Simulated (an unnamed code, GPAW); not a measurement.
# HfS2 (model structure) sheet: optical absorption, part 2 of 2

Aim: how much light one layer of HfS2 (model structure) absorbs, and at which energies. The cell was made here by substitution or stacking, whether or not such a phase is known. The cell is first relaxed with the unnamed code.

GPAW 26.7.0; DFT, RPBE, plane-wave PAW (GPAW data sets), scalar-relativistic, RPA, optical limit.

So far: Set-up; Relaxation.

## (3) Ground state

First the ground state: is it a metal or has it a gap?

This step: DFT, RPBE, plane-wave PAW (GPAW data sets), scalar-relativistic, ground state (GPAW 26.7.0).

The cell differs from the one that the last finished run ended in (c 29.611 → 18.803 Å).

Input file gs.py:

```python
from ase import Atoms
from ase.dft.bandgap import bandgap
from gpaw import GPAW, PW, FermiDirac

atoms = Atoms(['Hf', 'S', 'S'],
              cell=[[3.69042440, 0.00000000, 0.00000000],
                    [-1.84521220, 3.19600128, 0.00000000],
                    [0.00000000, 0.00000000, 18.80316428]],
              scaled_positions=[[0.00000000, 1.00000000, 0.49999979],
                                [0.66666667, 0.33333333, 0.57685821],
                                [0.33333333, 0.66666667, 0.42314179]],
              pbc=[True, True, False])
atoms.calc = GPAW(mode=PW(400), xc='RPBE', kpts={'size': (7, 7, 1), 'gamma': True},
                  occupations=FermiDirac(0.05), maxiter=150, txt='gs.txt')
print('energy (eV)', atoms.get_potential_energy())
print('Fermi level (eV)', atoms.calc.get_fermi_level())
print('valence electrons', atoms.calc.get_number_of_electrons())
print('gap (eV)', bandgap(atoms.calc, output=None)[0])
print('direct gap (eV)', bandgap(atoms.calc, direct=True, output=None)[0])
atoms.calc.write('gs.gpw')
```

Started as:

```
OMP_NUM_THREADS=1 python gs.py
```

Numbers of over 12 decimals in the logs are rounded to 6 here.

What it wrote:

```text
__  _  _
 | _ |_)|_||  |
 |__||  | ||/\| - 26.7.0

Versions:
  Python: 3.12.14
  ASE:    3.29.0
  Numpy:  2.5.5
  Scipy:  1.18.1
  Libxc:  7.0.0

Input parameters:
  mode=PW(ecut=400.0),
  kpts=MonkhorstPack(size=(7, 7, 1), gamma=True),
  maxiter=150,
  occupations=Occupations(name='fermi-dirac', width=0.05, fixmagmom=False),
  xc=XC(name='RPBE')

Diagonalizing LCAO Hamiltonian
Converting LCAO to pw mode

         Hf     S

            S

Atoms  # Å, Bohr magnetons
|   | symbol |         x |        y |         z |    initial magnetic moments |
| 0 |     Hf | -1.845212 | 3.196001 |  9.401578 | ( 0.0000,  0.0000,  0.0000) |
| 1 |      S |  1.845212 | 1.065334 | 10.846760 | ( 0.0000,  0.0000,  0.0000) |
| 2 |      S | -0.000000 | 2.130668 |  7.956405 | ( 0.0000,  0.0000,  0.0000) |

Unit cell  # Å
| periodic |         x |        y |         z |   lengths |     angles |
|      yes |  3.690424 | 0.000000 |  0.000000 |  3.690424 |  90.000000 |
|      yes | -1.845212 | 3.196001 |  0.000000 |  3.690424 |  90.000000 |
|       no |  0.000000 | 0.000000 | 18.803164 | 18.803164 | 120.000000 |

Number of symmetries: 6
Symmetry operations  # r_c * U_cc + t_c -> r_c
|   | kind |            matrix            |
| 0 |  σ   |  1, 1, 0,  0,-1, 0,  0, 0, 1 |
| 1 |  E   |  1, 0, 0,  0, 1, 0,  0, 0, 1 |
| 2 |  C3  |  0, 1, 0, -1,-1, 0,  0, 0, 1 |
| 3 |  σ   |  0,-1, 0, -1, 0, 0,  0, 0, 1 |
| 4 |  σ   | -1, 0, 0,  1, 1, 0,  0, 0, 1 |
| 5 |  C3  | -1,-1, 0,  1, 0, 0,  0, 0, 1 |

BZ-sampling:
  Number of BZ points: 49
  Number of IBZ points: 8

  Monkhorst-Pack size: [7, 7, 1]
  Monkhorst-Pack shift: [0, 0, 0]

K-points  # in reciprocal-cell coordinates
|   |                                coordinates |     weight |
| 0 | (  0.00000000,   0.00000000,   0.00000000) | 0.02040816 |
| 1 | (  0.14285714,   0.00000000,   0.00000000) | 0.12244898 |
| 2 | (  0.28571429,  -0.14285714,   0.00000000) | 0.12244898 |
| 3 | (  0.28571429,   0.00000000,   0.00000000) | 0.12244898 |
| 4 | (  0.42857143,  -0.14285714,   0.00000000) | 0.24489796 |
| 5 | (  0.42857143,   0.00000000,   0.00000000) | 0.12244898 |
| 6 | (  0.42857143,   0.28571429,   0.00000000) | 0.12244898 |
| 7 | (  0.42857143,   0.42857143,   0.00000000) | 0.12244898 |

Plane wave coefficients: 4076
Cutoff: 400.0 eV

Spin-components: 1 (collinear spins)
Bands:           19
Projectors:      16
Spin-degeneracy: 2
Datatype:        complex128

Parallelization:
  kpt:    1
  domain: 1
  band:   1

Density:
  Valence electrons: 24.0
  Components: 1
  Grid points: [18 18 90]
  Charge: 0.0  # |e|

Potential:
  Grid points: [18 18 90]

species:
  Hf:
    name:    Hafnium
    id:
    Z:       72.0
    valence: 12
    core:    60
    charge:  0.0  # [|e|]
    compensation charges:
      type: gauss
      rc: 0.41  # [Å]
      lmax: 2
    cutoffs:
      filter: 2.36  # [Å]
      core: 4.02  # [Å]
    projectors
    | kind |    occ | energy [eV] | rcut [Å] |
    |   5s |  2.000 |     -66.835 |    1.397 |
    |   6s |  2.000 |      -5.043 |    1.397 |
    |   5p |  6.000 |     -35.601 |    1.307 |
    |   6p |  0.000 |      -1.407 |    1.307 |
    |   5d |  2.000 |      -2.651 |    1.334 |
    |    d |        |      24.560 |    1.334 |

    Using partial waves for Hf as LCAO basis

  S:
    name:    Sulfur
    id:
    Z:       16.0
    valence: 6
    core:    10
    charge:  0.0  # [|e|]
    compensation charges:
      type: gauss
      rc: 0.24  # [Å]
      lmax: 2
    cutoffs:
      filter: 1.77  # [Å]
      core: 1.66  # [Å]
    projectors
    | kind |    occ | energy [eV] | rcut [Å] |
    |   3s |  2.000 |     -17.247 |    0.974 |
    |   3p |  4.000 |      -6.991 |    0.979 |
    |    s |        |       9.964 |    0.974 |
    |    p |        |      20.220 |    0.979 |
    |    d |        |       0.000 |    0.900 |

    Using partial waves for S as LCAO basis

Reference energy: -431621.718146  # eV

eigensolver:
  PPCG
  Converge bands: occupied
  niter=2

density mixing:
  MSR1-Mixer
  Pratt-step length: 0.05
  Maximum mixing coefficient: 0.75
  Old densities: 10
  SVD Regularization: 0.005
  Good broyden scale: 1.0
  Trust region scale: 1.0
  Backstep threshold: 4.0
  History deletion threshold: 6.0
  Fourier metric: weight=20.0, sigma=0.015

occupation numbers:
  Fermi-Dirac:
    width: 0.0500  # eV

poisson solver:
  ecut: 3200.0  # eV

xc functional:
  name: RPBE with 2 nearest neighbor stencil

convergence criteria:
- Maximum [total energy] change in last 3 cyles: 0.0005 eV / valence electron
- Maximum integral of absolute [dens]ity change: 0.0001 electrons / valence electron
- Maximum integral of absolute [eigenst]ate change: 4e-08 eV^2 / valence electron
maximum number of iterations: 150

SCF iterations
|iter     |      energy | eigst |  dens |
|iter:   1||  -20.376135 | -0.09 |       |
|iter:   2||  -20.165321 | -1.55 | -0.99 |
|iter:   3||  -19.484380 | -1.03 | -1.04 |
|iter:   4||  -19.488815 | -2.17 | -1.53 |
|iter:   5||  -19.493551c| -2.92 | -1.81 |
|iter:   6||  -19.492762c| -3.16 | -2.06 |
|iter:   7||  -19.492803c| -4.16 | -3.22 |
|iter:   8||  -19.492810c| -4.71 | -3.58 |
|iter:   9||  -19.492811c| -5.23 | -4.25c|
|iter:  10||  -19.492811c| -5.65 | -4.42c|
|iter:  11||  -19.492811c| -6.15 | -5.03c|
|iter:  12||  -19.492811c| -6.57 | -5.61c|
|iter:  13||  -19.492811c| -7.04 | -6.02c|
|iter:  14||  -19.492811c| -7.46c| -6.45c|

Converged in 14 steps
Energy contributions relative to reference atoms: (reference = -431621.718146)

Energy contributions:
  Kinetic:          17.239238
  Coulomb:         -20.523334
  Zero:             -0.322788
  External:          0.000000
  Xc:              -15.885927
  Entropy:          -0.000000
  Spinorbit:         0.000000
  ----------------------------
  Free energy:     -19.492811
  Extrapolated:    -19.492811

dipole moment: (-6.698174, -11.601581, -0.000077)  # |e|*Ang

Fermi level: -2.186
Eigenvalues  # (at kpt = [0.000, 0.000, 0.000])
| band index |      eig [eV] | occ [0-2] |
|          0 |       -64.907 |     2.000 |
|        ... |               |           |
|          4 |       -15.498 |     2.000 |
|          5 |       -14.178 |     2.000 |
|          6 |        -6.698 |     2.000 |
|          7 |        -5.414 |     2.000 |
|          8 |        -5.414 |     2.000 |
|          9 |        -3.622 |     2.000 |
|         10 |        -2.905 |     2.000 |
|         11 |        -2.905 |     2.000 |
|         12 |        -0.754 |     0.000 |
|         13 |        -0.754 |     0.000 |
|         14 |         0.005 |     0.000 |
|         15 |         2.407 |     0.000 |
|         16 |         2.779 |     0.000 |
|         17 |         2.779 |     0.000 |
|         18 |         3.179 |     0.000 |

Gap: 1.492 eV
Transition (v -> c):
  (s=0, k=0, n=11, [0.00, 0.00, 0.00]) -> (s=0, k=5, n=12, [0.43, 0.00, 0.00])
Direct/indirect transitions are different
Direct gap: 2.151 eV
Transition at: (s=0, k=0, n=11, [0.00, 0.00, 0.00])
vacuum-level: 3.528  # V

--- standard output ---
energy (eV) -19.492811
Fermi level (eV) -2.186492
valence electrons 24.0
gap (eV) 1.492388
direct gap (eV) 2.151275
```

This step gave:

```
energy                 : -19.49 eV
Fermi energy           : -2.186 eV
gap on the k-mesh      : 1.492 eV
direct gap on the mesh : 2.151 eV
electrons              : 24
```

There is a gap, 1.49 eV on this mesh (points off the mesh can give less), so no carriers' term is needed.

## (4) Bands for the response

The response needs many more empty bands than the density does.

This step: DFT, RPBE, plane-wave PAW (GPAW data sets), scalar-relativistic, bands at fixed density (GPAW 26.7.0).

Input file nscf.py:

```python
from ase.dft.bandgap import bandgap
from gpaw import GPAW, FermiDirac

calc = GPAW('gs.gpw').fixed_density(kpts={'size': (18, 18, 1), 'gamma': True}, nbands=55, convergence={'bands': 49},
                                    occupations=FermiDirac(0.001), txt='nscf.txt')
print('gap (eV)', bandgap(calc, output=None)[0])
print('direct gap (eV)', bandgap(calc, direct=True, output=None)[0])
print('top band over the Fermi level (eV)', min(calc.get_eigenvalues(kpt=k)[48] for k in range(len(calc.get_ibz_k_points()))) - calc.get_fermi_level())
calc.write('full.gpw', mode='all')
```

Started as:

```
OMP_NUM_THREADS=1 python nscf.py
```

What it wrote:

```text
Diagonalizing LCAO Hamiltonian
Converting LCAO to pw mode
convergence criteria:
- Maximum integral of absolute [eigenst]ate change: 4e-08 eV^2 / valence electron
maximum number of iterations: 150

SCF iterations
|iter     |      energy | eigst |  dens |
|iter:   1||             | +3.41 |       |
|iter:   2||             | +2.10 |       |
|iter:   3||             | +1.18 |       |
|iter:   4||             | +0.03 |       |
|iter:   5||             | -0.86 |       |
|iter:   6||             | -1.77 |       |
|iter:   7||             | -2.48 |       |
|iter:   8||             | -3.26 |       |
|iter:   9||             | -3.92 |       |
|iter:  10||             | -4.66 |       |
|iter:  11||             | -5.27 |       |
|iter:  12||             | -5.95 |       |
|iter:  13||             | -6.51 |       |
|iter:  14||             | -7.02 |       |
|iter:  15||             | -7.41c|       |
SCF steps: 15
  __  _  _
 | _ |_)|_||  |
 |__||  | ||/\| - 26.7.0

Versions:
  Python: 3.12.14
  ASE:    3.29.0
  Numpy:  2.5.5
  Scipy:  1.18.1
  Libxc:  7.0.0

Input parameters:
  mode=PW(ecut=400.0),
  convergence={'bands': 49},
  gpts=array([18, 18, 90]),
  kpts=MonkhorstPack(size=(18, 18, 1), gamma=True),
  maxiter=150,
  nbands=55,
  occupations=Occupations(name='fermi-dirac', width=0.001, fixmagmom=False),
  parallel={},
  xc=XC(name='RPBE')

--- standard output ---
gap (eV) 1.462266
direct gap (eV) 2.151275
top band over the Fermi level (eV) 17.488349
```

Read-outs, printed or worked out from the files:

| Property | Result |
| --- | --- |
| gap on the k-mesh | 1.462 eV |

## (5) Dielectric function, RPA

Local fields let the induced charge screen the field inside the cell, which as a rule lowers ε, most along directions where the density is uneven.

This step: DFT, RPBE, plane-wave PAW (GPAW data sets), scalar-relativistic, RPA, optical limit (GPAW 26.7.0).

Input file df.py:

```python
from gpaw.response.df import DielectricFunction

df = DielectricFunction('full.gpw', frequencies={'type': 'nonlinear', 'domega0': 0.03, 'omega2': 8},
                        ecut=30,
                        eta=0.2,
                        nbands=49,
                        truncation='2D',
                        txt='df.txt')
for direction in ['x', 'z']:
    df.get_polarizability(xc='RPA', direction=direction, filename=f'df_{direction}.csv')
```

Started as:

```
OMP_NUM_THREADS=1 python df.py
```

What it wrote:

```text
Using integrator: PointIntegrator
NonLinearFrequencyDescriptor(from 0.000 to 83.625 eV, 524 points)
Nonperiodic BCs:  [False False  True]
Using integrator: PointIntegrator
NonLinearFrequencyDescriptor(from 0.000 to 83.625 eV, 524 points)
Nonperiodic BCs:  [False False  True]

Calculating chi0 body with:
    Ground state adapter containing:
    Number of spins: 1
    Number of kpoints: 324
    Number of irreducible kpoints: 37
    Number of completely occupied states: 12
    Number of partially occupied states: 12

    Linear response parametrization:
    q_c: [0.0, 0.0, 0.0]
    Number of frequency points: 524
    Planewave cutoff: 30.0
    Number of bands: 49
    Number of planewaves: 83
    Broadening (eta): 0.2

Integrating chi0 body.

Symmetries of q_c:
    Direct symmetries (Uq -> q): 6
    Indirect symmetries (TUq -> q): 6
In total 12 allowed symmetries.

37 groups of equivalent kpoints. 88.580247% reduction.

Integral kind: spectral function

Calculating chi0 optical extensions with:
    Ground state adapter containing:
    Number of spins: 1
    Number of kpoints: 324
    Number of irreducible kpoints: 37
    Number of completely occupied states: 12
    Number of partially occupied states: 12

    Linear response parametrization:
    Number of frequency points: 524
    Planewave cutoff: 30.0
    Number of bands: 49
    Number of planewaves: 83
    Broadening (eta): 0.2
Integrating chi0 head and wings.

Symmetries of q_c:
    Direct symmetries (Uq -> q): 6
    Indirect symmetries (TUq -> q): 6
In total 12 allowed symmetries.

37 groups of equivalent kpoints. 88.580247% reduction.

Integral kind: spectral function wings
```

This step gave:

* static polarisability along x: 3.361 Å
* strongest absorbance peak: 6.146 eV
* peak absorbance: 12.88 %

Some rows of df_x.csv (energy; Re and Im without local fields; Re and Im with them):

```text
0.000000, 3.809856, 0.000000, 3.360944, 0.000000
0.460735, 3.874933, 0.059309, 3.415880, 0.049996
0.943989, 4.108371, 0.146642, 3.612297, 0.122926
1.451455, 4.660543, 0.341243, 4.073047, 0.282244
1.984998, 6.082063, 1.254347, 5.242773, 1.001684
2.546682, 5.352120, 6.466473, 5.044139, 5.246257
3.138794, -0.043545, 3.346480, 0.040943, 3.127365
3.763875, 0.951841, 1.616278, 0.855362, 1.487519
4.424758, 2.149386, 1.842392, 1.917587, 1.631906
5.124608, 2.863792, 3.276453, 2.594113, 2.789382
5.866977, 1.133813, 3.946006, 1.259878, 3.404648
6.655862, -0.311093, 3.380133, -0.133858, 3.200020
7.495775, -0.841958, 2.175175, -0.825470, 2.140358
8.391833, -0.559901, 1.825774, -0.652930, 1.701251
9.349861, -0.647674, 1.726893, -0.754227, 1.475497
10.376517, -1.044969, 1.302941, -1.033408, 1.038765
11.479449, -0.646103, 0.931575, -0.633568, 0.569604
12.667487, -0.650440, 0.920791, -0.424184, 0.621420
13.950874, -0.894576, 0.779804, -0.448530, 0.682173
15.341572, -0.823729, 0.496874, -0.487010, 0.588498
16.853625, -0.671571, 0.266010, -0.444344, 0.345799
```

Values under the direct gap are tails of Lorentzian lines. Table of absorbance of the free sheet, E ∥ x by photon energy; read off at these points:

photon energy (eV), absorbance of the free sheet, E ∥ x (%) and a bar:
```
     0.00        0.0 
     0.50        0.0 
     1.00        0.1 
     1.50        0.3 #
     2.00        1.3 ###
     2.50        7.1 #################
     2.82        9.8 #######################
     3.00        7.8 ##################
     3.50        4.8 ###########
     4.00        3.5 ########
     4.50        4.7 ###########
     5.00        6.7 ################
     5.50       10.6 #########################
     6.00       12.3 #############################
     6.12       12.9 ##############################
     6.50       12.0 ############################
     7.00       12.0 ############################
     7.50        9.2 ######################
     8.00        9.0 #####################
     8.50        8.4 ####################
     9.00        8.7 ####################
     9.50        8.4 ####################
    10.00        7.6 ##################
    10.50        5.9 ##############
    11.00        4.8 ###########
    11.50        4.0 #########
    12.00        4.4 ##########
    12.50        4.9 ############
    13.00        5.1 ############
    13.34        5.7 #############
    13.50        5.6 #############
    14.00        5.7 #############
    14.50        5.3 ############
    15.00        5.4 ############
    15.50        5.2 ############
    16.00        4.8 ###########
    16.50        3.9 #########
    17.00        3.6 ########
```

The Im polarisability per area has structure finer than the step of the table below, so its rows give means over 1 eV, whole bins alone (the curve runs from 0 to 17.4 eV). Peaks (eV: height): E ∥ x 2.8: 6.09, 6.1: 3.81; E ∥ z 12.1: 0.254.

Values under the direct gap are tails of Lorentzian lines. Im polarisability per area against photon energy; means over each step:

```csv
photon energy (eV),E ∥ x (Å),E ∥ z (Å)
1,0.149,5.9e-4
2,1.58,0.00150
3,4.27,0.00435
4,1.58,0.0110
5,2.45,0.0128
6,3.52,0.0377
7,2.89,0.0469
8,1.91,0.0521
9,1.64,0.0661
10,1.29,0.0904
11,0.725,0.148
12,0.613,0.228
13,0.664,0.206
14,0.663,0.189
15,0.586,0.259
16,0.480,0.315
```

The Re polarisability per area by photon energy:

```csv
photon energy (eV),E ∥ x (Å),E ∥ z (Å)
0.0,3.36,0.333
0.5,3.43,0.333
1.0,3.65,0.334
1.5,4.14,0.336
2.0,5.29,0.339
2.5,5.44,0.343
3.0,-0.0434,0.347
3.5,0.453,0.353
4.0,1.39,0.356
4.5,1.94,0.359
5.0,2.62,0.369
5.5,1.62,0.382
6.0,1.08,0.399
6.5,-0.0409,0.380
7.0,-0.611,0.378
7.5,-0.822,0.391
8.0,-0.761,0.408
8.5,-0.602,0.408
9.0,-0.773,0.420
9.5,-0.741,0.433
10.0,-0.979,0.467
10.5,-1.00,0.476
11.0,-0.840,0.474
11.5,-0.623,0.496
12.0,-0.453,0.452
12.5,-0.447,0.395
13.0,-0.352,0.430
13.5,-0.420,0.409
14.0,-0.455,0.427
14.5,-0.478,0.490
15.0,-0.434,0.519
15.5,-0.501,0.480
16.0,-0.528,0.519
16.5,-0.486,0.518
17.0,-0.414,0.485
```

## (6) What came out

| Property | Result |
| --- | --- |
| static polarisability along x | 3.36 Å |
| strongest absorbance peak | 6.15 eV |
| peak absorbance | 12.9 % |

What this shows: At this level (RPBE, RPA) the HfS2 sheet has a static in-plane polarisability of 3.36 Å and absorbs 3.3 % of green light at normal incidence. In the base run the highest peak of the absorbance is 12.9 % of normally incident light, at 6.15 eV (E ∥ x, up to 17 eV). On the mesh the gap is 1.46 eV and the least direct gap 2.15 eV, so on this mesh the band edges lie at different points. Excitons and phonon-assisted transitions are missing; RPBE gaps are as a rule too small, which pulls the onset down and the polarisability up. Spin-orbit coupling is left out although heavy atoms are present. The sum runs over mesh points, so small or evenly spaced maxima can still be ripples of the mesh. The curves end at 17 eV, about where the summed bands run out. GPAW gives the polarisability directly, with the Coulomb interaction cut off across the sheet. In this version of GPAW the matrix elements of the optical limit are incomplete, which can lower ε − 1 by up to a tenth where first-row anions or d states rule, and shift it by more in d metals. Besides steps told in other documents, this task had 1 run with a known fault of program or setting; those not told in a step above aren't shown.

[Machine, clock and banner lines and Python warnings are left out of the logs.]

[Logs are printed without paths, hosts, clocks, repeated set-up lines and the standing remarks that a program may print on its own settings, such as how far it seeks lower states.]

[Hosts, paths, dates, database ids (printed as entryN), source tags and the programs' standing remarks are cut or masked in the printed files.]
